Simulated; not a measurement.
# Optical response of a layer of WO2 (model structure), part 2 of 2

A sheet has no bulk dielectric constant, so the results for WO2 (model structure) are given per area. The cell was made here by substitution or stacking, whether or not such a phase is known.

DFT, PBE, plane-wave PAW, default files, scalar-relativistic, independent-particle optical response without local fields.

So far. Step 3 (Ground state and bands): There is a gap, 1.37 eV on the path, so no carriers' term is needed.

## (4) Spectrum

The spectrum is a sum over vertical transitions between filled and empty bands at the fixed density, so many empty bands are needed.

This step: DFT, PBE, plane-wave PAW, default files, scalar-relativistic, independent-particle optical response without local fields.

File input.yaml:

```yaml
crystal:
  lattice:
    - [2.8341158593, -3.2e-09, 0.0]
    - [-1.4170579269, 2.454416333, 0.0]
    - [0.0, 0.0, 17.47]
  atoms:
    - { symbol: W, position: [0.0, 0.0, 0.5] }
    - { symbol: O, position: [0.3333333333, 0.6666666667, 0.4292631814] }
    - { symbol: O, position: [0.3333333333, 0.6666666667, 0.5707368186] }
kpoints:
  mp_grid: { grid: [11, 11, 1] }
scf:
  occupations: { method: fixed }
hamiltonian:
  xc: pbe
  pseudopotentials: { kind: paw }
output:
  optics:
    e_range: [0, 15]
    de: 0.05
    sigma: 0.15
    nscf_kmesh: { grid: [21, 21, 1] }
    bands: { spectra_wanted_up_to: 15 }
```

Run with:

```console
> dft run input.yaml --threads 4 --pin off --max-ram 8192MiB --backend cpu --events-out ev --progress --plain --runs-dir out
```

Numbers of over 12 decimals in the logs are rounded to 6 here.

The log of the run:

```text
[...]
Crystal: 3 atoms, lattice volume = 121.523 Å³
Basis set: ecut = 420 eV, 2387 PW (Γ)
Bands: 17, of which v1, the nominal top of the filled ones, is band 13 counted from 1 (12 counted from 0)
Symmetry: 12 space group operations
[...]
k-points: 16 of 121 (time reversal used)
[...]
SCF iter   1: F=—  HF=-11520.529201 eV  |F-HF|=—  |Δ(HF+E_count)|=         —  Δρ=6.64e-3  dr2=7.69e-2  ethr=1.77e-3  ⟨swp⟩=6.7  Hψ=1635  notcnv=0  defer=18
[...]
SCF iter   9: F=-11520.520329 eV  HF=-11520.520329 eV  |F-HF|=1.82e-11  |Δ(HF+E_count)|=  2.47e-10  Δρ=1.04e-7  dr2=8.41e-12  ethr=1.00e-12  ⟨swp⟩=6.0  Hψ=1317  notcnv=0
SCF 1 converged in 9 iterations: F = -11520.520329 eV  dr2 = 8.41e-12
[...]
output.optics: what the bands over the 38 summed would add to eps1, eps2 and the energy-loss function is held between a lower and an upper bound (9 Lanczos steps). eps1, eps2 and their loss function (loss_summed_bands) are given on every row as the summed bands alone make them. Along an axis, on a row where the two bounds hold the loss function to about 1 % of the greater of itself and 0.5 % of |1/eps|, its cell (loss_completed) is given, with the completed eps1 and eps2 that it is formed of (a cell that is left empty reads nan in the table and null in the record). The two bounds hold it so along every axis on all 301 rows up to 15.000 eV. [rest of the remark cut]
SCF converged after 9 iterations
Free energy (F): -11520.520329 eV
[...]
Internal energy: -11520.520329 eV  (E = F + TS)
E sigma→0 (E₀):  -11520.520329 eV
Fermi energy:    -0.824819 eV
[...]
--- Band table (eV; the first three rows and the last of 16) ---
  k-point 0: bands = [... 9 lower, -5.3233, -5.3233, -4.3539, -0.8248, 1.0772, 1.0772, 2.0276, 2.1039]
  k-point 1: bands = [... 9 lower, -5.6308, -5.4822, -4.1731, -1.1093, 1.1170, 1.2317, 1.9627, 2.3214]
  k-point 2: bands = [... 9 lower, -6.1574, -5.8695, -4.0439, -1.8463, 1.2788, 1.6131, 1.8862, 2.8608]
  k-point 15: bands = [... 9 lower, -6.1679, -5.3912, -4.6429, -2.4804, 0.7090, 3.5007, 3.6564, 4.2172]
```

Wall time 24 s (4 threads of Intel Xeon Platinum 8488C (Sapphire Rapids), shared host); peak memory 0.82 GiB; 69 s of CPU time.

Numbers from this step:

* static polarisability along x: 4.305 Å
* onset (0.5 % absorbance, or the direct gap if higher): 1.902 eV
* strongest absorbance peak: 8.911 eV
* peak absorbance: 23.40 %
* least direct gap on the mesh: 1.902 eV
* bands summed: 38
* spectra valid up to: 20.02 eV
* program's estimate of the k-sum error in Im epsilon: 0.06 %
* electrons in the f-sum: 17.00

The absorbance of the free sheet, E ∥ x or y has structure finer than the step of the table below, so its rows give means over 0.5 eV, whole bins alone (the curve runs from 0 to 15 eV). Peaks (eV: height): 4.65: 20.2, 5.95: 10.4, 7.70: 19.2, 8.90: 23.4.

Table of absorbance of the free sheet, E ∥ x or y by photon energy; means over each step:

photon energy (eV), absorbance of the free sheet, E ∥ x or y (%) and a bar:
```
      1.0        0.0 
      1.5        0.0 
      2.0        3.2 #####
      2.5        4.1 ######
      3.0        6.7 ##########
      3.5        9.2 #############
      4.0       11.1 ################
      4.5       17.0 #########################
      5.0       10.5 ###############
      5.5        6.1 #########
      6.0        8.5 ############
      6.5        4.3 ######
      7.0        7.4 ###########
      7.5       16.4 ########################
      8.0       16.9 #########################
      8.5       18.4 ###########################
      9.0       20.5 ##############################
      9.5       13.5 ####################
     10.0       10.2 ###############
     10.5        6.7 ##########
     11.0        5.4 ########
     11.5        5.1 #######
     12.0        4.3 ######
     12.5        4.1 ######
     13.0        3.4 #####
     13.5        3.2 #####
     14.0        3.1 #####
     14.5        3.4 #####
```

The Im polarisability per area, E ∥ x or y has structure finer than the step of the table below, so its rows give means over 0.5 eV, whole bins alone (the curve runs from 0 to 15 eV). Peaks (eV: height): 2.10: 3.56, 4.65: 8.70, 5.95: 3.07, 7.70: 4.92, 8.90: 5.52.

Table of Im polarisability per area, E ∥ x or y by photon energy; means over each step:

```
photon energy (eV)  Im polarisability per area, E ∥ x or y (Å)
               1.0                                           0
               1.5                                      0.0340
               2.0                                        2.58
               2.5                                        2.71
               3.0                                        3.73
               3.5                                        4.55
               4.0                                        4.94
               4.5                                        7.26
               5.0                                        3.77
               5.5                                        1.89
               6.0                                        2.45
               6.5                                        1.08
               7.0                                        1.82
               7.5                                        4.17
               8.0                                        4.06
               8.5                                        4.22
               9.0                                        4.64
               9.5                                        2.61
              10.0                                        1.80
              10.5                                        1.09
              11.0                                       0.811
              11.5                                       0.732
              12.0                                       0.583
              12.5                                       0.533
              13.0                                       0.423
              13.5                                       0.390
              14.0                                       0.364
              14.5                                       0.383
```

Table of Re polarisability per area, E ∥ x or y by photon energy:

photon energy (eV), Re polarisability per area, E ∥ x or y (Å) and a bar from the least value:
```
      0.0       4.30 ######################
      0.5       4.39 ######################
      1.0       4.68 #######################
      1.5       5.46 ##########################
      2.0       6.76 ##############################
      2.5       4.55 #######################
      3.0       5.82 ###########################
      3.5       3.75 ####################
      4.0       3.46 ###################
      4.5       2.58 ################
      5.0      -1.32 ###
      5.5      -0.54 ######
      6.0       0.10 ########
      6.5       0.75 ##########
      7.0       2.72 #################
      7.5       2.36 ################
      8.0       0.12 ########
      8.5       0.49 #########
      9.0      -2.37 
      9.5      -2.37 
     10.0      -2.16 #
     10.5      -1.90 ##
     11.0      -1.43 ###
     11.5      -1.22 ####
     12.0      -1.03 ####
     12.5      -0.93 #####
     13.0      -0.74 #####
     13.5      -0.62 ######
     14.0      -0.50 ######
     14.5      -0.39 ######
     15.0      -0.39 #######
```

## (5) Static response with local fields

Perturbation theory gives the static response with local fields and the functional's kernel, and it needs no empty bands.

This step: DFT, PBE, plane-wave PAW, default files, scalar-relativistic, static field response by perturbation theory with local fields.

input.yaml, the sections that differ from step 4:

```yaml
crystal:
  lattice:
    - [2.8341158593, -3.2e-09, 0.0]
    - [-1.4170579269, 2.454416333, 0.0]
    - [0.0, 0.0, 17.47]
  atoms:
    - { symbol: W, position: [0.0, 0.0, 0.5] }
    - { symbol: O, position: [0.3333333333, 0.6666666667, 0.4292631814] }
    - { symbol: O, position: [0.3333333333, 0.6666666667, 0.5707368186] }
  periodic: [true, true, false]
dielectric: {}
# kpoints, scf, hamiltonian: as in step 4
# output: removed
```

The log of the run:

```text
[...]
Warning: crystal.symmetry: narrowed to the stabiliser of the run's FFT grids — unitary ops 12 → 6. A dielectric: run reduces its k-points by its symmetry operations and, unless it solves one direction alone, fills in the field directions that it does not solve by them, which is exact only for operations that map its FFT grids onto themselves: under any other, a row that it fills in would bear another direction's share of the grids' error, or an atom's Born charges a like atom's. Excluded: 6 operations. The run can therefore solve more perturbations, solve them on more k-points, or both, and cost more. [rest of the remark cut]
[...]
Crystal: 3 atoms, lattice volume = 199.940 Å³
Basis set: ecut = 420 eV, 3913 PW (Γ), exchange–correlation on 40×40×400 points (8 copies of the dense FFT grid, shifted against one another)
Bands: 17, of which v1, the nominal top of the filled ones, is band 13 counted from 1 (12 counted from 0)
Symmetry: 12 space group operations
k-points: 36 of 121 (irreducible under 2 space group operations, time reversal used)
[...]
SCF iter   1: F=—  HF=-11520.527483 eV  |F-HF|=—  |Δ(HF+E_count)|=         —  Δρ=5.18e-3  dr2=7.62e-2  ethr=1.77e-3  ⟨swp⟩=7.7  Hψ=4383  notcnv=0  defer=58
[...]
SCF iter  10: F=-11520.520184 eV  HF=-11520.520184 eV  |F-HF|=1.64e-11  |Δ(HF+E_count)|=  7.28e-12  Δρ=1.13e-7  dr2=1.82e-11  ethr=1.00e-12  ⟨swp⟩=12.1  Hψ=3084  notcnv=0
SCF 1 converged in 10 iterations: F = -11520.520184 eV  dr2 = 1.82e-11
[...]
DFPT response loops at Γ: preconditioner auto → none (the input reference at scf.mixing.eps_inf says where Resta's filter doesn't serve); β = 0.50; Broyden in place of MSR1
── the response to a field inside a basis, on 12×12×1 k-points: an SCF that follows is theirs, and a resumed run solves both again ──
Bands: 14, of which v1, the nominal top of the filled ones, is band 13 counted from 1 (12 counted from 0)
k-points: 42 of 144 (irreducible under 2 space group operations, time reversal used)
[...]
Eigensolver: Dense (42 Hₖ)
SCF iter   1: F=—  HF=-11520.517232 eV  |F-HF|=—  |Δ(HF+E_count)|=         —  Δρ=2.04e-4  dr2=1.52e-5  ethr=1.00e-1
[...]
SCF iter   4: F=-11520.517236 eV  HF=-11520.517236 eV  |F-HF|=1.84e-8  |Δ(HF+E_count)|=   1.59e-6  Δρ=1.06e-5  dr2=6.92e-8  ethr=3.79e-8
SCF 1 converged in 4 iterations: F = -11520.517236 eV  dr2 = 6.92e-8
[...]
SCF converged after 10 iterations
Free energy (F): -11520.520184 eV
[...]
Internal energy: -11520.520184 eV  (E = F + TS)
E sigma→0 (E₀):  -11520.520184 eV
Fermi energy:    -6.319820 eV
[...]
--- Band table (eV; the first three rows and the last of 36) ---
  k-point 0: bands = [... 9 lower, -10.8183, -10.8183, -9.8488, -6.3198, -4.4179, -4.4179, -3.4675, -3.3912]
  k-point 1: bands = [... 9 lower, -11.1259, -10.9773, -9.6681, -6.6044, -4.3780, -4.2634, -3.5324, -3.1737]
  k-point 2: bands = [... 9 lower, -11.6523, -11.3645, -9.5387, -7.3414, -4.2162, -3.8819, -3.6088, -2.6343]
  k-point 35: bands = [... 9 lower, -11.5062, -10.9208, -9.7121, -8.4723, -3.8036, -2.6715, -2.5859, -1.4589]
--- Dielectric response (ions clamped): 3 representative field directions + reference, inside a basis on a mesh of 144 k-points (Σ response iterations 15) ---
  ε∞ (high-frequency dielectric tensor):
        2.804535    -0.000000     0.000000
       -0.000000     2.804535     0.000000
        0.000000     0.000000     1.118665
  α∞ (the layer's polarisability for a field applied outside it; Å, Gaussian; ε∞ is over the cell's 28.743 Å):
        4.127518    -0.000000     0.000000
       -0.000000     4.127518     0.000000
        0.000000     0.000000     0.271423
  Born effective charges Z* (e; rows j = field, columns β = displacement):
    site 0:
         3.39920   -0.00000    0.00000
        -0.00000    3.39920    0.00000
         0.00000    0.00000    0.41226
    site 1:
        -1.69960    0.00000   -0.00000
         0.00000   -1.69960   -0.00000
        -0.00000    0.00000   -0.20613
    site 2:
        -1.69960    0.00000   -0.00000
        -0.00000   -1.69960   -0.00000
        -0.00000   -0.00000   -0.20613
  Z* charge neutrality: 9.228e-4 e pre-enforcement
  solved inside a basis spanned on kpoints, on 12×12×1 k-points, its susceptibility summed on 16×16×1: ε∞ is read to err by 7.7e-3, Z* by 1.6e-2 e (field_mesh: kpoints solves on kpoints); Z* is corrected for what the basis lacks
```

Wall time 55 s (4 threads); peak memory 0.91 GiB; 1.9 min of CPU time.

This step gave:

| Item | Value |
| --- | --- |
| static polarisability along x | 4.128 Å |

Polarisability per area with local fields (Å):

```
4.13 0.00 0.00
0.00 4.13 0.00
0.00 0.00 0.27
```

Diagonal elements. Born, by row:

```
atom  Z*xx (e)  Z*yy (e)  Z*zz (e)
  W1     3.399     3.399     0.412
  O2      -1.7      -1.7    -0.206
  O3      -1.7      -1.7    -0.206
```

The principal values of the polarisability per area with local fields are 0.27, 4.13 and 4.13 Å.

## (6) Results

```json
{"gap on the path": "1.37 eV", "least direct gap on the path": "1.90 eV", "static polarisability along x": "4.30 Å", "onset (0.5 % absorbance, or the direct gap if higher)": "1.90 eV", "strongest absorbance peak": "8.91 eV", "peak absorbance": "23.4 %", "static polarisability along x (static response with local fields)": "4.13 Å"}
```

What this shows: At this level (PBE, independent particles) the WO2 sheet has a static in-plane polarisability of 4.30 Å (4.13 Å with local fields) and absorbs 4.4 % of green light at normal incidence. The gap is indirect (1.37 eV), so absorption without phonons can begin only at the direct gap of 1.90 eV. Lines 0.15 eV wide carry a tail of absorption under the direct gap, past the threshold already at 1.76 eV. In the base run the highest peak of the absorbance is 23.4 % of normally incident light, at 8.91 eV (E ∥ x, up to 15 eV). With local fields and the functional's kernel the static response is 4.13 against 4.30 for independent particles (-4 %). In the base spectrum excitons and phonon-assisted transitions are missing, and so are local fields; PBE gaps are as a rule too small, which pulls the onset down and the polarisability up. In the base run ε includes the program's bounded estimate of what the bands above those summed add. Spin-orbit coupling is left out although heavy atoms are present. In the base run the cell is 17.5 Å high, and the in-plane polarisability is (ε − 1) times that height over 4π; a run in another cell uses its own height.

[Logs are printed without paths, hosts, clocks, repeated set-up lines and the standing remarks that a program may print on its own settings, such as how far it seeks lower states.]

[Hosts, paths, dates, database ids (printed as entryN), source tags and the programs' standing remarks are cut or masked in the printed files.]
